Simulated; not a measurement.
# Angle-resolved view of the (100) face of fcc Ir (6-atom slab), part 3 of 3

How far below the vacuum do the levels of the (100) face of fcc Ir (6-atom slab) lie, and where along the normal do they sit?

DFT, PBE, plane-wave PAW, default files, scalar-relativistic (the session's first sound run).

So far, work function, upper face (eV): step 3 (relaxation) 5.58; step 4 (layer-resolved bands, DOS and potential) 5.58.

### 5. With spin–orbit coupling

This step: DFT, PBE, plane-wave PAW, default files, with spin-orbit coupling.

Spin–orbit coupling splits and shifts levels of heavy atoms, so the bands are solved again with spinors.

Contents of input.yaml:

```yaml
crystal:
  lattice:
    - [2.7090675001, 0.0, 0.0]
    - [-2.7090675001, 2.7090675001, 0.0]
    - [0.0, 0.0, 23.578]
  atoms:
    - { symbol: Ir, position: [1.0, 1.0, 0.7026687621] }
    - { symbol: Ir, position: [1.0, 0.5, 0.6241728293] }
    - { symbol: Ir, position: [1.0, 1.0, 0.540622614] }
    - { symbol: Ir, position: [1.0, 0.5, 0.459377386] }
    - { symbol: Ir, position: [1.0, 1.0, 0.3758271707] }
    - { symbol: Ir, position: [1.0, 0.5, 0.2973312379] }
kpoints:
  mp_grid: { grid: [20, 20, 1] }
  band_path:
    path:
      - [[0.5, 0.0, 0.0], [0.0, 0.0, 0.0], [0.0, 0.5, 0.0]]
      - [[0.5, 0.5, 0.0], [0.0, 0.0, 0.0], [0.5, -0.5, 0.0]]
    npoints: 15
scf:
  occupations: { method: fermi_dirac, width: 0.05 }
  n_extra_bands: 16
hamiltonian:
  xc: pbe
  pseudopotentials: { kind: paw_fr }
output:
  forces: true
  write_potential: true
  volumetric_format: []
  fatbands: true
magnetization:
  noncollinear: true
  spin_orbit: true
```

On the command line:

```sh
$ dft run input.yaml --threads 2 --pin off --max-ram 6144MiB --backend cpu --events-out ev --progress --plain --runs-dir out
```

Numbers of over 12 decimals in the logs are rounded to 6 here.

Log:

```text
[...]
non-collinear run that drives no moment, with spin-orbit: no starting moment large enough to seed its density (crystal.atoms[].spin), no starting occupations that ask for one, no magnetisation constraint and no magnetic field, so the semilocal B_xc is pinned to zero
Crystal: 6 atoms, lattice volume = 173.040 Å³
Basis set: ecut = 420 eV, 3459 PW (Γ), exchange–correlation on 40×54×320 points (8 copies of the dense FFT grid, shifted against one another)
Bands: 118, of which v1, the nominal top of the filled ones, is band 102 counted from 1 (101 counted from 0)
Symmetry: 16 space group operations + 16 with time reversal
[...]
k-points: 66 of 400
Projection manifold: j_resolved (fully-relativistic pseudo-atomic orbitals)
[...]
SCF iter   1: F=—  HF=-71801.150038 eV  |F-HF|=—  |Δ(HF+E_count)|=         —  Δρ=3.40e-2  dr2=2.43e0  dr2_m=0.00e0 (ungated)  ethr=2.37e-3  |M|=0.00e0 ∫|m|=0.00e0 μB  |m|>n=0.0e0 m-floor=0.0e0 τ_xc=0.0e0  β_m=1.00  ⟨swp⟩=1.2  Hψ=26031  notcnv=0
[...]
spin=Noncollinear: LDOS preconditioning applied to the charge; magnetization (m_x, m_y, m_z) channels mix plain (no charge-response kernel on spin).
SCF iter   2: F=—  HF=-71801.282680 eV  |F-HF|=—  |Δ(HF+E_count)|=   1.33e-1  Δρ=3.00e-2  dr2=2.67e0  dr2_m=0.00e0 (ungated)  ethr=2.37e-3  |M|=0.00e0 ∫|m|=0.00e0 μB  |m|>n=0.0e0 m-floor=0.0e0 τ_xc=0.0e0  β_m=0.73  ⟨swp⟩=3.2  Hψ=8225  notcnv=0
[...]
SCF iter  10: F=-71800.503240 eV  HF=-71800.503239 eV  |F-HF|=1.28e-8  |Δ(HF+E_count)|=   5.12e-9  Δρ=2.24e-6  dr2=1.10e-8  dr2_m=0.00e0 (ungated)  ethr=9.80e-11  |M|=0.00e0 ∫|m|=0.00e0 μB  |m|>n=0.0e0 m-floor=0.0e0 τ_xc=0.0e0  ⟨swp⟩=17.0  Hψ=33149  notcnv=0
SCF 1 converged in 10 iterations: F = -71800.503240 eV  dr2 = 1.10e-8
[...]
SCF converged after 10 iterations
Magnetization: |M| = 0.0000 μB,  M = (+0.0000, +0.0000, +0.0000) μB
Absolute magnetization: 0.0000 μB (∫|m|)
  site 0: m = (+0.0000, +0.0000, +0.0000) μB, |m| = 0.0000 μB  (R = 1.10 Å)
  site 1: m = (+0.0000, +0.0000, +0.0000) μB, |m| = 0.0000 μB  (R = 1.10 Å)
  site 2: m = (+0.0000, +0.0000, +0.0000) μB, |m| = 0.0000 μB  (R = 1.12 Å)
  site 3: m = (+0.0000, +0.0000, +0.0000) μB, |m| = 0.0000 μB  (R = 1.12 Å)
  site 4: m = (+0.0000, +0.0000, +0.0000) μB, |m| = 0.0000 μB  (R = 1.10 Å)
  site 5: m = (+0.0000, +0.0000, +0.0000) μB, |m| = 0.0000 μB  (R = 1.10 Å)
Free energy (F): -71800.503240 eV
[...]
Internal energy: -71800.452949 eV  (E = F + TS)
E sigma→0 (E₀):  -71800.478094 eV
Entropy (-TS):   -0.050291 eV (-8.382 meV/atom)
Fermi energy:    9.841686 eV
[...]
--- Forces (eV/Å), atoms counted from 1 ---
  atom   1  Ir     0.00000000     0.00000000     0.05324891
  atom   2  Ir     0.00000000     0.00000000     0.02036902
  atom   3  Ir     0.00000000     0.00000000     0.38196314
  atom   4  Ir     0.00000000     0.00000000    -0.38196314
  atom   5  Ir     0.00000000     0.00000000    -0.02036902
  atom   6  Ir     0.00000000    -0.00000000    -0.05324891
  max |Σ_I F_I| component: 1.39e-17 eV/Å
--- Band table (eV; the first three rows and the last of 66) ---
  k-point 0: bands = [... 98 lower, 9.2263, 9.2263, 9.3562, 9.3562, 9.6868, 9.6868, 10.1846, 10.1846, ... 12 higher]
  k-point 1: bands = [... 98 lower, 9.2059, 9.2059, 9.4748, 9.4748, 9.7593, 9.7593, 9.8029, 9.8029, ... 12 higher]
  k-point 2: bands = [... 98 lower, 9.1020, 9.1020, 9.2363, 9.2363, 9.3987, 9.3987, 9.7728, 9.7728, ... 12 higher]
  k-point 65: bands = [... 98 lower, 11.4206, 11.4206, 11.5741, 11.5741, 11.5741, 11.5741, 12.0588, 12.0588, ... 12 higher]
```

It took 8.4 min on 2 threads of Arm Neoverse V1, shared host; peak memory 2 GiB; 17 min of CPU time.

Numbers from this step:

- free energy: -71800.5032 eV
- energy at zero smearing: -71800.4781 eV
- smearing term TS: 0.05029 eV
- Fermi energy: 9.842 eV
- work function, upper face: 5.534 eV
- work function, lower face: 5.534 eV

The electronic bands at the labelled points (eV, zero at the Fermi level; # counts the bands kept):

```csv
point,#27,#28,#31,#32,#33,#34,#35,#36
"(½,0)",1.58,1.58,1.73,1.73,1.73,1.73,2.22,2.22
0.47 of the way,-1.36,-1.36,-1.14,-1.14,-0.54,-0.54,-0.06,-0.06
Γ,-0.80,-0.80,-0.48,-0.48,-0.15,-0.15,0.34,0.34
0.47 of the way,-1.02,-1.02,-0.80,-0.80,-0.52,-0.52,-0.22,-0.22
"(0,½)",-0.57,-0.57,0.35,0.35,0.35,0.35,0.72,0.72
"jump to (½,½)",-0.57,-0.57,0.35,0.35,0.35,0.35,0.72,0.72
0.47 of the way,-0.03,-0.03,0.82,0.82,0.86,0.86,1.00,1.00
Γ,-0.80,-0.80,-0.48,-0.48,-0.15,-0.15,0.34,0.34
0.47 of the way,-1.02,-1.02,-0.80,-0.80,-0.52,-0.52,-0.22,-0.22
"(½,−½)",-0.57,-0.57,0.35,0.35,0.35,0.35,0.72,0.72
```

Side by side:

```csv
quantity,this run,base run,difference
"work function, upper face (eV)",5.5344,5.5763,-0.0419
"work function, lower face (eV)",5.5344,5.5763,-0.0419
```

The two runs differ clearly in the work function, upper face: 5.53 eV against 5.58 eV.

### 6. With LDA

This step: DFT, LDA, plane-wave PAW, default files, scalar-relativistic.

The run is repeated with LDA on the same cell, to see how much the levels hang on the functional.

Contents of input.yaml:

```yaml
crystal:
  lattice:
    - [2.7090675001, 0.0, 0.0]
    - [-2.7090675001, 2.7090675001, 0.0]
    - [0.0, 0.0, 23.578]
  atoms:
    - { symbol: Ir, position: [1.0, 1.0, 0.7026687621] }
    - { symbol: Ir, position: [1.0, 0.5, 0.6241728293] }
    - { symbol: Ir, position: [1.0, 1.0, 0.540622614] }
    - { symbol: Ir, position: [1.0, 0.5, 0.459377386] }
    - { symbol: Ir, position: [1.0, 1.0, 0.3758271707] }
    - { symbol: Ir, position: [1.0, 0.5, 0.2973312379] }
kpoints:
  mp_grid: { grid: [20, 20, 1] }
scf:
  occupations: { method: fermi_dirac, width: 0.05 }
  n_extra_bands: 8
hamiltonian:
  xc: lda
  pseudopotentials: { kind: paw }
output:
  forces: true
  write_potential: true
  volumetric_format: []
  eigenstates:
    kpoints:
      - [0.5, 0.0, 0.0]
      - [0.45833333, 0.0, 0.0]
      - [0.41666667, 0.0, 0.0]
      - [0.375, 0.0, 0.0]
      - [0.33333333, 0.0, 0.0]
      - [0.29166667, 0.0, 0.0]
      # [... 29 more points ...]
      - [0.05555556, 0.05555556, 0.0]
      - [0.02777778, 0.02777778, 0.0]
    e_range: [-8.0, 4.0]
    unfold:
      supercell_matrix: [[1, 0, 0], [0, 1, 0], [0, 0, 1]]
      layers:
        axis: 3
        edges: [0.127681, 0.417602, 0.417702, 0.582297, 0.582397, 0.872318]
```

Log:

```text
[...]
Crystal: 6 atoms, lattice volume = 173.040 Å³
Basis set: ecut = 420 eV, 3459 PW (Γ)
Bands: 59, of which v1, the nominal top of the filled ones, is band 51 counted from 1 (50 counted from 0)
Symmetry: 16 space group operations
[...]
k-points: 66 of 400
[...]
SCF iter   1: F=—  HF=-69977.181554 eV  |F-HF|=—  |Δ(HF+E_count)|=         —  Δρ=1.10e-2  dr2=2.99e0  ethr=1.77e-3  ⟨swp⟩=7.8  Hψ=16337  notcnv=0  defer=6
[...]
SCF iter   8: F=-69977.110935 eV  HF=-69977.110935 eV  |F-HF|=2.19e-7  |Δ(HF+E_count)|=   1.14e-6  Δρ=7.25e-6  dr2=8.95e-8  ethr=9.80e-11  ⟨swp⟩=14.5  Hψ=36721  notcnv=0
SCF 1 converged in 8 iterations: F = -69977.110935 eV  dr2 = 8.95e-8
[...]
SCF converged after 8 iterations
Free energy (F): -69977.110935 eV
[...]
Internal energy: -69977.063700 eV  (E = F + TS)
E sigma→0 (E₀):  -69977.087317 eV
Entropy (-TS):   -0.047235 eV (-7.873 meV/atom)
Fermi energy:    9.425479 eV
[...]
--- Forces (eV/Å), atoms counted from 1 ---
  atom   1  Ir    -0.00000000    -0.00000000    -0.87755144
  atom   2  Ir    -0.00000000    -0.00000000     0.13526886
  atom   3  Ir    -0.00000000    -0.00000000     0.34105713
  atom   4  Ir    -0.00000000     0.00000000    -0.34105713
  atom   5  Ir    -0.00000000    -0.00000000    -0.13526886
  atom   6  Ir    -0.00000000     0.00000000     0.87755144
  max |Σ_I F_I| component: 3.85e-22 eV/Å
--- Band table (eV; the first three rows and the last of 66) ---
  k-point 0: bands = [... 47 lower, 8.4760, 8.7408, 8.8032, 8.8032, 9.1981, 9.8937, 10.0141, 10.0141, ... 4 higher]
  k-point 1: bands = [... 47 lower, 8.4142, 8.6298, 8.7219, 9.1341, 9.3390, 9.4361, 9.6502, 10.1013, ... 4 higher]
  k-point 2: bands = [... 47 lower, 8.1847, 8.4296, 8.6322, 8.9278, 9.0788, 9.3776, 9.4845, 9.9810, ... 4 higher]
  k-point 65: bands = [... 47 lower, 10.1299, 10.9442, 10.9442, 11.0307, 11.0307, 11.6396, 11.6396, 12.4055, ... 4 higher]
```

Run time: 30 s. Hardware: 2 threads; peak memory 0.71 GiB; 59 s of CPU time.

This step gave:

| Property | Result |
| --- | --- |
| free energy | -69977.1109 eV |
| energy at zero smearing | -69977.0873 eV |
| smearing term TS | 0.04724 eV |
| Fermi energy | 9.425 eV |
| work function, upper face | 5.926 eV |
| work function, lower face | 5.926 eV |

A(k,E), total over k along the path and E. Zero: Fermi level.

Ten even steps from '0' (0.2 eV⁻¹) to '9' (8.2 eV⁻¹), each cell a mean:
```
252221355465651232663234544656
854323676436545744445434753465
376223333234334244314235332353
454223335544213133341433355432
029338674352673557334355643527
346643645732213137312566566332
526853545722001368522345566120
121975655533002373643345555330
010475444254774520374443432547
001064222353334510028842223533
002027566589556314311575655895
431236846989886541474678469998
012432333346886443135333333468
001522222254898521025622223558
002553101223225443444341012242
445482121121001434555411211210
144683000110000343244320001100
436736222211333467534432222113
557424301333210267652352013431
574111534521002423783125354210
543202264212443422103222642124
420010122122224000001111221222
```
Columns: k along the path (Å⁻¹) from 0 to 6.55 (not evenly spaced); rows upwards: E (eV) from -7.7 to 1.19.

Peaks of A(k,E) at the labelled points: for each region the eleven nearest the zero at most, each over 6 % of that point's highest, and the highest may be left out; weight and spread sum the levels within three half widths or 0.3 eV, so near peaks share levels. Peaks of the spectral function, the first 40 of 148 rows:

```csv
point,weight on,E (eV),A (1/eV),weight near the peak,rms spread of levels (eV)
"(½,0)",total,-5.82,8.404,2,0
"(½,0)",total,-5.12,8.08,2,0
"(½,0)",total,-3.34,7.97,2,0
"(½,0)",total,-1.46,8.696,4,0.131
"(½,0)",total,-1.2,8.692,4,0.131
"(½,0)",total,-0.06,8.317,2,0
"(½,0)",total,0.52,9.433,4,0.097
"(½,0)",total,0.7,9.436,4,0.097
"(½,0)",top,-5.82,3.399,0.813,0
"(½,0)",top,-5.12,2.644,0.652,0
"(½,0)",top,-3.34,2.465,0.618,0
"(½,0)",top,-1.46,3.272,1.274,0.128
"(½,0)",top,-1.2,2.268,1.274,0.128
"(½,0)",top,-0.06,3.742,0.912,0
"(½,0)",top,0.52,3.158,1.275,0.096
"(½,0)",top,0.7,2.885,1.275,0.096
"(½,0)",middle,-6.28,1.452,0.323,0
"(½,0)",middle,-5.82,1.607,0.373,0
"(½,0)",middle,-5.12,2.791,0.696,0
"(½,0)",middle,-3.34,3.036,0.763,0
"(½,0)",middle,-1.46,2.149,1.451,0.121
"(½,0)",middle,-1.2,4.151,1.451,0.121
"(½,0)",middle,-0.06,0.83,0.175,0
"(½,0)",middle,0.52,3.116,1.449,0.096
"(½,0)",middle,0.7,3.664,1.449,0.096
Γ,total,-2.4,4.815,1,0
Γ,total,-2.04,8.558,2,0
Γ,total,-1.6,5.198,2,0.103
Γ,total,-1.4,5.48,3,0.172
Γ,total,-1.18,5.496,3,0.182
Γ,total,-0.94,5.528,3,0.202
Γ,total,-0.64,11.32,3,0.029
Γ,total,-0.22,4.701,1,0
Γ,total,0.58,10.04,4,0.129
Γ,total,0.84,6.69,5,0.187
Γ,total,0.96,7.332,3,0.091
Γ,top,-2.4,1.179,0.225,0
Γ,top,-2.04,2.741,0.639,0
Γ,top,-1.6,2.306,0.822,0.102
Γ,top,-1.4,1.921,1.148,0.174
```

The planar mean, electrostatic potential oscillates, so the rows of the table below give means over windows of 1.92 Å about each position, cut where the curve ends. Its maxima inside the range that stand out by 2 % of the span (Å: eV): 8.0: -5.54, 9.9: -3.91, 11.8: -4.72, 13.7: -3.91, 15.6: -5.54. Its minima: 7.1: -20.4, 8.8: -21.0, 10.9: -20.8, 12.7: -20.8, 14.7: -21.0, 16.5: -20.4.

From the Fermi level. Planar mean, electrostatic potential against z; means over each step:

```csv
z (Å),"planar mean, electrostatic potential (eV)"
0.96,5.93
2.88,5.92
4.80,5.45
6.72,-11.1
8.64,-13.6
10.56,-13.1
12.48,-13.3
14.40,-13.1
16.32,-13.1
18.24,3.77
20.16,5.92
22.08,5.93
```

Levels are drawn here with a half width of 0.08 eV, so heights of A(k,E) don't compare between steps with other widths.

Side by side:

```csv
quantity,this run,base run,difference
"work function, upper face (eV)",5.9263,5.5763,0.350
"work function, lower face (eV)",5.9263,5.5763,0.350
```

The two runs differ clearly in the work function, upper face: 5.93 eV against 5.58 eV.

### 7. Another try

In this try the input is made faulty on purpose, to show what that does.

This step: DFT, PBE, plane-wave PAW, default files, scalar-relativistic; changed: crystal.lattice = [[1.89634725, 0.0, 0.0], [-1.89634725, 1.89634725, 0.0], [0.0, 0.0, 16.5046]], scf.max_iter = 100.

The cell differs from the one that the last finished run ended in (a 2.709 → 1.896 Å, b 3.831 → 2.682 Å, c 23.578 → 16.505 Å).

Contents of input.yaml:

```yaml
crystal:
  lattice:
    - [1.89634725, 0.0, 0.0]
    - [-1.89634725, 1.89634725, 0.0]
    - [0.0, 0.0, 16.5046]
  atoms:
    - { symbol: Ir, position: [1.0, 1.0, 0.7026687621] }
    - { symbol: Ir, position: [1.0, 0.5, 0.6241728293] }
    - { symbol: Ir, position: [1.0, 1.0, 0.540622614] }
    - { symbol: Ir, position: [1.0, 0.5, 0.459377386] }
    - { symbol: Ir, position: [1.0, 1.0, 0.3758271707] }
    - { symbol: Ir, position: [1.0, 0.5, 0.2973312379] }
kpoints:
  mp_grid: { grid: [20, 20, 1] }
scf:
  occupations: { method: fermi_dirac, width: 0.05 }
  n_extra_bands: 8
  max_iter: 100
hamiltonian:
  xc: pbe
  pseudopotentials: { kind: paw }
output:
  forces: true
  write_potential: true
  volumetric_format: []
  dos:
    projected: true
    de: 0.05
    e_range: [-30, 12]
    method: { smearing: { sigma: 0.15, scheme: gaussian } }
```

Log:

```text
[...]
Crystal: 6 atoms, lattice volume = 59.353 Å³
Basis set: ecut = 420 eV, 1139 PW (Γ), exchange–correlation on 30×36×240 points (8 copies of the dense FFT grid, shifted against one another)
Bands: 59, of which v1, the nominal top of the filled ones, is band 51 counted from 1 (50 counted from 0)
Symmetry: 16 space group operations
[...]
k-points: 66 of 400
[...]
SCF iter   1: F=—  HF=-289943.859253 eV  |F-HF|=—  |Δ(HF+E_count)|=         —  Δρ=6.84e0  dr2=3.52e5  ethr=1.77e-3  ⟨swp⟩=93.0  Hψ=240643  notcnv=115  defer=1947
[...]
SCF iter  29: F=-71326.165623 eV  HF=-71326.165623 eV  |F-HF|=1.06e-8  |Δ(HF+E_count)|=   1.69e-7  Δρ=6.91e-6  dr2=1.75e-8  ethr=9.80e-11  ⟨swp⟩=52.0  Hψ=87538  notcnv=0
SCF 1 converged in 29 iterations: F = -71326.165623 eV  dr2 = 1.75e-8
[...]
SCF converged after 29 iterations
Free energy (F): -71326.165623 eV
[...]
Internal energy: -71326.154032 eV  (E = F + TS)
E sigma→0 (E₀):  -71326.159828 eV
Entropy (-TS):   -0.011590 eV (-1.932 meV/atom)
Fermi energy:    39.738332 eV
[...]
--- Forces (eV/Å), atoms counted from 1 ---
  atom   1  Ir     0.00000000     0.00000000   112.88667553
  atom   2  Ir     0.00000000     0.00000000   -12.96541607
  atom   3  Ir     0.00000000     0.00000000     8.67225733
  atom   4  Ir     0.00000000     0.00000000    -8.67225733
  atom   5  Ir     0.00000000     0.00000000    12.96541607
  atom   6  Ir     0.00000000     0.00000000  -112.88667553
  max |Σ_I F_I| component: 0.00e0 eV/Å
--- Band table (eV; the first three rows and the last of 66) ---
  k-point 0: bands = [... 47 lower, 36.0216, 36.9674, 36.9674, 38.1098, 39.5558, 41.6508, 42.3594, 42.3594, ... 4 higher]
  k-point 1: bands = [... 47 lower, 35.6469, 35.7636, 35.8582, 39.0688, 40.2030, 40.4385, 40.8050, 42.9248, ... 4 higher]
  k-point 2: bands = [... 47 lower, 34.3153, 35.2157, 36.4920, 38.4098, 38.7393, 39.6777, 41.2092, 42.0032, ... 4 higher]
  k-point 65: bands = [... 47 lower, 43.0594, 47.9828, 47.9828, 48.1953, 48.1953, 51.3240, 51.3240, 52.7639, ... 4 higher]
```

Wall time 2 min (2 threads); peak memory 0.42 GiB; 4 min of CPU time.

Residual by cycle:

cycle, log10 residual and a bar from the least value:
```
        1        5.5 ##############################
        4        4.7 ############################
        6        4.5 ############################
        9        4.1 ###########################
       11        3.5 #########################
       14        2.8 ########################
       16        1.9 ######################
       19        0.7 ###################
       21       -0.6 ################
       24       -1.4 ##############
       26       -4.0 ########
       29       -7.8
```

The run finished. A setting was moved off its sound value on purpose, so it serves as a test and not as the result.

The fault put into the input: a lattice far too small (crystal.lattice).

The two runs compared:

```csv
quantity,this run,sound run,difference
free energy (eV),-71326.17,-71609.24,283
energy at zero smearing (eV),-71326.16,-71609.21,283
smearing term TS (eV),0.011590,0.046735,-0.0351
Fermi energy (eV),39.738,9.7790,30.0
gap by band count (eV),-13.201,-2.3570,-10.8
share of occupied states in no projected shell (of the occupied states in the window),0.0131,0.0208,-0.00770
DOS at the Fermi level (states/eV/cell),1.3934,5.6713,-4.28
"work function, upper face (eV)",3.5661,5.5763,-2.01
"work function, lower face (eV)",3.5661,5.5763,-2.01
```

One result that differs is the gap by band count, -13.2 eV against -2.36 eV.

### 8. Results

| Property | Result |
| --- | --- |
| work function | 5.58 eV |
| states held at the top | 0.95 eV at Γ (49 % on each face); -1.61 eV at Γ (48 % on each face) |
| Ir 5d centre of the filled part above −10 eV, from the plotted curve, layer 1 | -2.87 eV |
| Ir 5d centre of the filled part above −10 eV, from the plotted curve, layer 3 | -3.82 eV |
| Ir 5d centre of the filled part above −10 eV, from the plotted curve, middle | -3.82 eV |

The Fermi level of the (100) face of fcc Ir (6-atom slab) lies 5.58 eV below the vacuum. 2 levels of weight over 0.3 between −3.0 and 1.2 eV at the labelled points keep to the outer layers (over 36 % in the top region, under 6 % in the middle), as surface states do (in so thin a slab a quantum-well level with a node in the middle can look the same); of these the nearest to the zero is at 0.95 eV (Γ), an empty state that only inverse or two-photon photoemission would see. At 21.2 eV the valence spectrum has its highest listed peaks within 10.8 eV at 0.8 eV (Ir 5d), 2.1 eV (Ir 5d), 3.4 eV (Ir 5d) and 6.0 eV (Ir 5d). At 1486.7 eV the valence spectrum has its highest listed peaks within 12.1 eV at 0.8 eV (Ir 5d), 2.1 eV (Ir 5d), 3.4 eV (Ir 5d) and 6.1 eV (Ir 5d). The shell named is the one with most of the intensity, cross sections included, not always the one with most states there. With spin-orbit coupling on, the work function moves from 5.58 to 5.53 eV. With LDA, the work function moves from 5.58 to 5.93 eV. Small or evenly spaced maxima in the DOS and spectra can be ripples of the k-mesh or the slab's few quantum-well levels. The slab's own atoms span 9.6 Å, so bulk bands appear as a few quantum-well levels, and states of the two faces can mix.

[Logs are printed without paths, hosts, clocks, repeated set-up lines and the standing remarks that a program may print on its own settings, such as how far it seeks lower states.]

[Hosts, paths, dates, database ids (printed as entryN), source tags and the programs' standing remarks are cut or masked in the printed files.]

[Maps of the electrostatic potential energy from the program leave out the sawtooth potential of an applied field or a dipole correction, so their vacuum need not be flat; work functions include it.]
